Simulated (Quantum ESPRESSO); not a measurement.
# λ and ρ(T) of Zn (P6_3/mmc) from pw.x, ph.x and EPW, part 2 of 6

How strongly do phonons scatter the electrons of Zn (P6_3/mmc), and how dense must the meshes be?

Quantum ESPRESSO 7.5; DFT PBE, scalar-relativistic, plane waves, PseudoDojo 0.4.1 norm-conserving pseudopotentials.

So far. Step 2 (Relaxation): The volume ends at 15.46 Å³ an atom, +0.8 % from the start. Step 3 (Ground state): The Fermi level lies at 14.48 eV and the pressure is 0.25 GPa.

### 4. Phonons on the coarse mesh

ph.x gives the dynamical matrices and the changes of the potential on a coarse q mesh, which EPW interpolates.

The input, ph.in:

```
phonons
 &inputph
    prefix='x',
    outdir='./tmp',
    tr2_ph=1.0d-14,
    fildyn='x.dyn',
    fildvscf='dvscf',
    ldisp=.true.,
    nq1=3,
    nq2=3,
    nq3=2,
    alpha_mix(1)=0.5,
    amass(1)=65.38,
 /
```

Command:

```sh
> OMP_NUM_THREADS=1 mpirun -n 8 ph.x -nk 8 -in ph.in > ph.out
```

The log of the run:

```text
[banner, memory and clock lines left out]
Program PHONON v.7.5

     ./tmp/x.save/

     IMPORTANT: XC functional enforced from input :
     Exchange-correlation= PBE
                           (   1   4   3   4   0   0   0)
     Any further DFT definition will be discarded
     Please, verify this is what you really want

     G-vector sticks info

     Reading collected, re-writing distributed wavefunctions in ./tmp/

     Dynamical matrices for ( 3, 3, 2)  uniform grid of q-points
     (   6 q-points):
       N         xq(1)         xq(2)         xq(3)
       1   0.000000000   0.000000000   0.000000000
       2   0.000000000   0.000000000  -0.244839724
       3   0.000000000   0.384900182   0.000000000
       4   0.000000000   0.384900182  -0.244839724
       5   0.333333333   0.577350281   0.000000000
       6   0.333333333   0.577350281  -0.244839724

     Number and degeneracy of irreps per q-point
       N         xq(1)         xq(2)         xq(3)   N irreps
       1   0.000000000   0.000000000   0.000000000       4
        1   2   1   2
       2   0.000000000   0.000000000  -0.244839724       2
        2   4
       3   0.000000000   0.384900182   0.000000000       6
     No degeneracy
       4   0.000000000   0.384900182  -0.244839724       6
     No degeneracy
       5   0.333333333   0.577350281   0.000000000       4
        1   2   2   1
       6   0.333333333   0.577350281  -0.244839724       3
        2   2   2

     Saving dvscf to file. Distribute only q points, not irreducible representations.

     Calculation of q =    0.0000000   0.0000000   0.0000000

     phonons

     bravais-lattice index     =            0
     lattice parameter (alat)  =       4.9044  a.u.
     unit-cell volume          =     208.6260 (a.u.)^3
     number of atoms/cell      =            2
     number of atomic types    =            1
     kinetic-energy cut-off    =      84.0000  Ry
     charge density cut-off    =     336.0000  Ry
     convergence threshold     =      1.0E-14
     beta                      =       0.5000
     number of iterations used =            4
     Exchange-correlation= PBE
                           (   1   4   3   4   0   0   0)

     celldm(1)=    4.90437  celldm(2)=    0.00000  celldm(3)=    0.00000
     celldm(4)=    0.00000  celldm(5)=    0.00000  celldm(6)=    0.00000

     crystal axes: (cart. coord. in units of alat)
               a(1) = (  1.0000  0.0000  0.0000 )
               a(2) = ( -0.5000  0.8660  0.0000 )
               a(3) = (  0.0000  0.0000  2.0422 )

     reciprocal axes: (cart. coord. in units 2 pi/alat)
               b(1) = (  1.0000  0.5774 -0.0000 )
               b(2) = (  0.0000  1.1547  0.0000 )
               b(3) = (  0.0000 -0.0000  0.4897 )

     Atoms inside the unit cell:

     Cartesian axes

     site n.  atom      mass           positions (alat units)
        1  Zn     65.3800   tau(    1) = (   -0.00000    0.57735    0.51054  )
        2  Zn     65.3800   tau(    2) = (    0.50000    0.28868    1.53161  )

     Computing dynamical matrix for
                    q = (   0.0000000   0.0000000   0.0000000 )

     25 Sym.Ops. (with q -> -q+G )

     G cutoff =  204.7132  (  21725 G-vectors)     FFT grid: ( 30, 30, 60)

     number of k points=    48  Marzari-Vanderbilt smearing, width (Ry)=  0.0200

     PseudoPot. # 1 for Zn read from file:
     ./pseudo/Zn.upf
     Pseudo is Norm-conserving + core correction, Zval = 20.0
     Using radial grid of 1326 points,  6 beta functions with:
                l(1) =   0
                l(2) =   0
                l(3) =   1
                l(4) =   1
                l(5) =   2
                l(6) =   2

     Mode symmetry, D_6h(6/mmm) point group:

     Atomic displacements:
     There are    4 irreducible representations

     Representation     1      1 modes -  To be done

     Representation     2      2 modes -  To be done

     Representation     3      1 modes -  To be done

     Representation     4      2 modes -  To be done

     Alpha used in Ewald sum =   2.8000

     Representation #   1 mode #   1

     Self-consistent Calculation

     Pert. #  1: Fermi energy shift (Ry) =    -2.3130E-18     1.9592E-38

      thresh= 1.000E-02 alpha_mix =  0.500 |ddv_scf|^2 =  2.971E-03

     Pert. #  1: Fermi energy shift (Ry) =     2.3130E-18     1.9592E-38

      thresh= 5.451E-03 alpha_mix =  0.500 |ddv_scf|^2 =  1.685E-03

     Pert. #  1: Fermi energy shift (Ry) =     1.8070E-20     9.7958E-39

      thresh= 4.104E-03 alpha_mix =  0.500 |ddv_scf|^2 =  2.955E-06

     Pert. #  1: Fermi energy shift (Ry) =     3.6140E-20     3.0612E-40

      thresh= 1.719E-04 alpha_mix =  0.500 |ddv_scf|^2 =  9.000E-09

     Pert. #  1: Fermi energy shift (Ry) =    -3.6140E-20    -3.8265E-41

      thresh= 9.487E-06 alpha_mix =  0.500 |ddv_scf|^2 =  7.757E-10

     Pert. #  1: Fermi energy shift (Ry) =    -3.6140E-20    -2.3915E-42

      thresh= 2.785E-06 alpha_mix =  0.500 |ddv_scf|^2 =  1.170E-11

     Pert. #  1: Fermi energy shift (Ry) =    -3.6140E-20    -7.4736E-44

      thresh= 3.420E-07 alpha_mix =  0.500 |ddv_scf|^2 =  3.014E-14

     Pert. #  1: Fermi energy shift (Ry) =     3.6140E-20     2.9194E-46

      thresh= 1.736E-08 alpha_mix =  0.500 |ddv_scf|^2 =  6.845E-15

     End of self-consistent calculation

     Convergence has been achieved

     Representation #   2 modes #   2   3

     Self-consistent Calculation

     Pert. #  1: Fermi energy shift (Ry) =    -5.7824E-19     3.0612E-41
     Pert. #  2: Fermi energy shift (Ry) =    -6.3607E-18     5.7397E-42

      thresh= 1.000E-02 alpha_mix =  0.500 |ddv_scf|^2 =  2.497E-05

     Pert. #  1: Fermi energy shift (Ry) =    -1.4456E-19     3.0612E-40
     Pert. #  2: Fermi energy shift (Ry) =    -1.8793E-18     1.5306E-40

      thresh= 4.997E-04 alpha_mix =  0.500 |ddv_scf|^2 =  9.438E-07

     Pert. #  1: Fermi energy shift (Ry) =     1.1746E-19     1.5306E-41
     Pert. #  2: Fermi energy shift (Ry) =     7.2280E-20    -3.8265E-42

      thresh= 9.715E-05 alpha_mix =  0.500 |ddv_scf|^2 =  3.509E-09

     Pert. #  1: Fermi energy shift (Ry) =    -1.8070E-19     8.6096E-42
     Pert. #  2: Fermi energy shift (Ry) =     3.2526E-19    -1.2855E-42

      thresh= 5.924E-06 alpha_mix =  0.500 |ddv_scf|^2 =  1.286E-11

[...]
thresh= 3.586E-07 alpha_mix =  0.500 |ddv_scf|^2 =  1.829E-12

[...]
thresh= 1.353E-07 alpha_mix =  0.500 |ddv_scf|^2 =  2.273E-14

[...]
thresh= 1.508E-08 alpha_mix =  0.500 |ddv_scf|^2 =  9.056E-17

     End of self-consistent calculation

     Convergence has been achieved

     Representation #   3 mode #   4

[...]
Convergence has been achieved

     Representation #   3 modes #   4   5

     Self-consistent Calculation

[...]
End of self-consistent calculation

     Convergence has been achieved

     Representation #   4 mode #   6

     Self-consistent Calculation

[...]
End of self-consistent calculation

     Convergence has been achieved

     Number of q in the star =    2
     List of q in the star:
          1   0.333333333   0.577350281   0.000000000
          2  -0.333333333  -0.577350281   0.000000000

     Diagonalizing the dynamical matrix

     q = (    0.333333333   0.577350281   0.000000000 )

 **************************************************************************
     freq (    1) =       1.480891 [THz] =      49.397196 [cm-1]
     freq (    2) =       1.480894 [THz] =      49.397309 [cm-1]
     freq (    3) =       5.676529 [THz] =     189.348641 [cm-1]
     freq (    4) =       5.719754 [THz] =     190.790458 [cm-1]
     freq (    5) =       5.719756 [THz] =     190.790517 [cm-1]
     freq (    6) =       5.799437 [THz] =     193.448406 [cm-1]
 **************************************************************************

     Calculation of q =    0.3333333   0.5773503  -0.2448397

     G-vector sticks info

     Title:
     phonons

     bravais-lattice index     =            0
     lattice parameter (alat)  =       4.9044  a.u.
     unit-cell volume          =     208.6260 (a.u.)^3
     number of atoms/cell      =            2
     number of atomic types    =            1
     number of electrons       =        40.00
     number of Kohn-Sham states=           24
     kinetic-energy cutoff     =      84.0000  Ry
     charge density cutoff     =     336.0000  Ry
     Exchange-correlation= PBE
                           (   1   4   3   4   0   0   0)

     celldm(1)=   4.904370  celldm(2)=   0.000000  celldm(3)=   0.000000
     celldm(4)=   0.000000  celldm(5)=   0.000000  celldm(6)=   0.000000

     crystal axes: (cart. coord. in units of alat)
               a(1) = (   1.000000   0.000000   0.000000 )
               a(2) = (  -0.500000   0.866025   0.000000 )
               a(3) = (   0.000000   0.000000   2.042152 )

     reciprocal axes: (cart. coord. in units 2 pi/alat)
               b(1) = (  1.000000  0.577350 -0.000000 )
               b(2) = (  0.000000  1.154701  0.000000 )
               b(3) = (  0.000000 -0.000000  0.489679 )

     PseudoPot. # 1 for Zn read from file:
     ./pseudo/Zn.upf
     Pseudo is Norm-conserving + core correction, Zval = 20.0
     Using radial grid of 1326 points,  6 beta functions with:
                l(1) =   0
                l(2) =   0
                l(3) =   1
                l(4) =   1
                l(5) =   2
                l(6) =   2

     atomic species   valence    mass     pseudopotential
     Zn               20.00    65.38000     Zn( 1.00)

     24 Sym. Ops., with inversion, found

   Cartesian axes

     site n.     atom                  positions (alat units)
         1        Zn     tau(   1) = (  -0.0000001   0.5773503   0.5105381  )
         2        Zn     tau(   2) = (   0.5000000   0.2886751   1.5316142  )

     number of k points=   152  Marzari-Vanderbilt smearing, width (Ry)=  0.0200

     Number of k-points >= 100: set verbosity='high' to print them.

     Dense  grid:    21725 G-vectors     FFT dimensions: (  30,  30,  60)

     The potential is recalculated from file :
     ./tmp/_ph0/x.q_6/x.save/charge-density

     Starting wfcs are   20 atomic +    4 random wfcs

     Band Structure Calculation
     Davidson diagonalization with overlap

     ethr =  2.50E-11,  avg # of iterations = 16.2

     End of band structure calculation

     Number of k-points >= 100: set verbosity='high' to print the bands.

     the Fermi energy is    14.4806 ev

     Writing config to output data dir ./tmp/_ph0/x.q_6/x.save/ :
     XML data file

     phonons

     bravais-lattice index     =            0
     lattice parameter (alat)  =       4.9044  a.u.
     unit-cell volume          =     208.6260 (a.u.)^3
     number of atoms/cell      =            2
     number of atomic types    =            1
     kinetic-energy cut-off    =      84.0000  Ry
     charge density cut-off    =     336.0000  Ry
     convergence threshold     =      1.0E-14
     beta                      =       0.5000
     number of iterations used =            4
     Exchange-correlation= PBE
                           (   1   4   3   4   0   0   0)

     celldm(1)=    4.90437  celldm(2)=    0.00000  celldm(3)=    0.00000
     celldm(4)=    0.00000  celldm(5)=    0.00000  celldm(6)=    0.00000

     crystal axes: (cart. coord. in units of alat)
               a(1) = (  1.0000  0.0000  0.0000 )
               a(2) = ( -0.5000  0.8660  0.0000 )
               a(3) = (  0.0000  0.0000  2.0422 )

     reciprocal axes: (cart. coord. in units 2 pi/alat)
               b(1) = (  1.0000  0.5774 -0.0000 )
               b(2) = (  0.0000  1.1547  0.0000 )
               b(3) = (  0.0000 -0.0000  0.4897 )

     Atoms inside the unit cell:

     Cartesian axes

     site n.  atom      mass           positions (alat units)
        1  Zn     65.3800   tau(    1) = (   -0.00000    0.57735    0.51054  )
        2  Zn     65.3800   tau(    2) = (    0.50000    0.28868    1.53161  )

     Computing dynamical matrix for
                    q = (   0.3333333   0.5773503  -0.2448397 )

     12 Sym.Ops. (no q -> -q+G )

     G cutoff =  204.7132  (  21725 G-vectors)     FFT grid: ( 30, 30, 60)

     number of k points=   152  Marzari-Vanderbilt smearing, width (Ry)=  0.0200

     PseudoPot. # 1 for Zn read from file:
     ./pseudo/Zn.upf
     Pseudo is Norm-conserving + core correction, Zval = 20.0
     Using radial grid of 1326 points,  6 beta functions with:
                l(1) =   0
                l(2) =   0
                l(3) =   1
                l(4) =   1
                l(5) =   2
                l(6) =   2

     Atomic displacements:
     There are    3 irreducible representations

     Representation     1      2 modes -  To be done

     Representation     2      2 modes -  To be done

     Representation     3      2 modes -  To be done

     Alpha used in Ewald sum =   2.8000

     Representation #   1 modes #   1   2

     Self-consistent Calculation

[...]
End of self-consistent calculation

     Convergence has been achieved

     Representation #   2 modes #   3   4

     Self-consistent Calculation

[...]
End of self-consistent calculation

     Convergence has been achieved

     Representation #   3 modes #   5   6

     Self-consistent Calculation

      thresh= 1.000E-02 alpha_mix =  0.500 |ddv_scf|^2 =  9.889E-05

      thresh= 9.944E-04 alpha_mix =  0.500 |ddv_scf|^2 =  2.105E-06

      thresh= 1.451E-04 alpha_mix =  0.500 |ddv_scf|^2 =  9.245E-08

      thresh= 3.041E-05 alpha_mix =  0.500 |ddv_scf|^2 =  2.323E-09

      thresh= 4.819E-06 alpha_mix =  0.500 |ddv_scf|^2 =  4.472E-11

      thresh= 6.687E-07 alpha_mix =  0.500 |ddv_scf|^2 =  5.798E-13

      thresh= 7.615E-08 alpha_mix =  0.500 |ddv_scf|^2 =  1.027E-13

      thresh= 3.204E-08 alpha_mix =  0.500 |ddv_scf|^2 =  5.404E-16

     End of self-consistent calculation

     Convergence has been achieved

     Number of q in the star =    2
     List of q in the star:
          1   0.333333333   0.577350281  -0.244839724
          2  -0.333333333  -0.577350281   0.244839724

     Diagonalizing the dynamical matrix

     q = (    0.333333333   0.577350281  -0.244839724 )

 **************************************************************************
     freq (    1) =       0.901149 [THz] =      30.059082 [cm-1]
     freq (    2) =       0.901149 [THz] =      30.059082 [cm-1]
     freq (    3) =       5.849941 [THz] =     195.133023 [cm-1]
     freq (    4) =       5.849941 [THz] =     195.133023 [cm-1]
     freq (    5) =       5.858312 [THz] =     195.412256 [cm-1]
     freq (    6) =       5.858312 [THz] =     195.412256 [cm-1]
 **************************************************************************
```

It took 18 min on 8 MPI ranks of Arm Neoverse V2, shared host; 2.4 h of CPU time.

This step gave:

* lowest frequency off the zone centre: 30.06 cm⁻¹
* largest magnitude of the acoustic modes at the zone centre, before the sum rule: 15.51 cm⁻¹

Frequencies at the irreducible wavevectors:

| q1 | q2 | q3 | star | mode 1 (cm⁻¹) | mode 2 (cm⁻¹) | mode 3 (cm⁻¹) | mode 4 (cm⁻¹) | mode 5 (cm⁻¹) | mode 6 (cm⁻¹) |
| --- | --- | --- | --- | --- | --- | --- | --- | --- | --- |
| 0 | 0 | 0 | 1 | 6.2 | 6.2 | 15.5 | 59.1 | 59.1 | 116.5 |
| 0 | 0 | -0.5 | 1 | 51.5 | 51.5 | 51.5 | 51.5 | 84.1 | 84.1 |
| 0 | 0.3333 | 0 | 6 | 42.9 | 83 | 116.1 | 117.7 | 200.3 | 206.8 |
| 0 | 0.3333 | -0.5 | 6 | 47.9 | 47.9 | 116 | 116 | 202.5 | 202.5 |
| 0.3333 | 0.3333 | 0 | 2 | 49.4 | 49.4 | 189.3 | 190.8 | 190.8 | 193.4 |
| 0.3333 | 0.3333 | -0.5 | 2 | 30.1 | 30.1 | 195.1 | 195.1 | 195.4 | 195.4 |

The lowest mode off the zone centre lies at 30.1 cm⁻¹ and the highest of all solved modes at 207 cm⁻¹, so the solved wavevectors are stable. The acoustic modes at the centre lie within 16 cm⁻¹ of zero before the sum rule is imposed.

### 5. Bands for the check

Bands on a path serve later as the test of the Wannier interpolation; inside the frozen window, points that lie on the coarse mesh match by construction, and those between them test it.

The input, bands.in:

```
 &control
    calculation='bands',
    prefix='x',
    outdir='./tmp',
    pseudo_dir='./pseudo',
    verbosity='high',
 /
 &system
    ibrav=0,
    nat=2,
    ntyp=1,
    ecutwfc=84.0,
    occupations='smearing',
    smearing='mv',
    degauss=0.02,
    nbnd=62,
 /
 &electrons
    conv_thr=1.0d-10,
 /
ATOMIC_SPECIES
 Zn     65.3800  Zn.upf
CELL_PARAMETERS angstrom
     2.595280700    0.000000000    0.000000000
    -1.297640400    2.247579000    0.000000000
     0.000000000    0.000000000    5.299958400
ATOMIC_POSITIONS crystal
 Zn     0.333333300   0.666666700   0.250000000
 Zn     0.666666700   0.333333300   0.750000000
K_POINTS crystal
51
 0.00000000 0.00000000 0.00000000 0.01960784
 0.04166667 -0.00000000 0.00000000 0.01960784
 0.08333333 -0.00000000 0.00000000 0.01960784
 0.12500000 -0.00000000 0.00000000 0.01960784
[the list of k-points goes on]
```

Command:

```sh
> OMP_NUM_THREADS=1 mpirun -n 8 pw.x -nk 8 -in bands.in > bands.out
```

The log of the run:

```text
[banner, memory and clock lines left out]
[...]
number of Kohn-Sham states=           62
```

It took 12 s on 8 MPI ranks.

### 6. States on the coarse mesh

Wannier functions need the states on a full uniform k mesh, and the couplings need it to be a multiple of the q mesh.

The input, nscf.in:

```
 &control
    calculation='nscf',
    prefix='x',
    outdir='./tmp',
    pseudo_dir='./pseudo',
    verbosity='high',
 /
 &system
    ibrav=0,
    nat=2,
    ntyp=1,
    ecutwfc=84.0,
    occupations='smearing',
    smearing='mv',
    degauss=0.02,
    nbnd=62,
 /
 &electrons
    conv_thr=1.0d-11,
 /
ATOMIC_SPECIES
 Zn     65.3800  Zn.upf
CELL_PARAMETERS angstrom
     2.595280700    0.000000000    0.000000000
    -1.297640400    2.247579000    0.000000000
     0.000000000    0.000000000    5.299958400
ATOMIC_POSITIONS crystal
 Zn     0.333333300   0.666666700   0.250000000
 Zn     0.666666700   0.333333300   0.750000000
K_POINTS crystal
486
 0.00000000 0.00000000 0.00000000 0.00205761
 0.00000000 0.00000000 0.16666667 0.00205761
 0.00000000 0.00000000 0.33333333 0.00205761
 0.00000000 0.00000000 0.50000000 0.00205761
[the list of k-points goes on]
```

Command:

```sh
> OMP_NUM_THREADS=1 mpirun -n 8 pw.x -nk 8 -in nscf.in > nscf.out
```

The log of the run:

```text
[banner, memory and clock lines left out]
[...]
number of Kohn-Sham states=           62
     the Fermi energy is    14.4806 ev
```

The job ended after 99 s (8 MPI ranks).

(Continued in part 3 of 6.)

[The logs of pw.x and epw.x are selected lines.]

[Logs are printed without paths, hosts, clocks, repeated set-up lines and the standing remarks that a program may print on its own settings, such as how far it seeks lower states.]

[Hosts, paths, dates, database ids (printed as entryN), source tags and the programs' standing remarks are cut or masked in the printed files.]
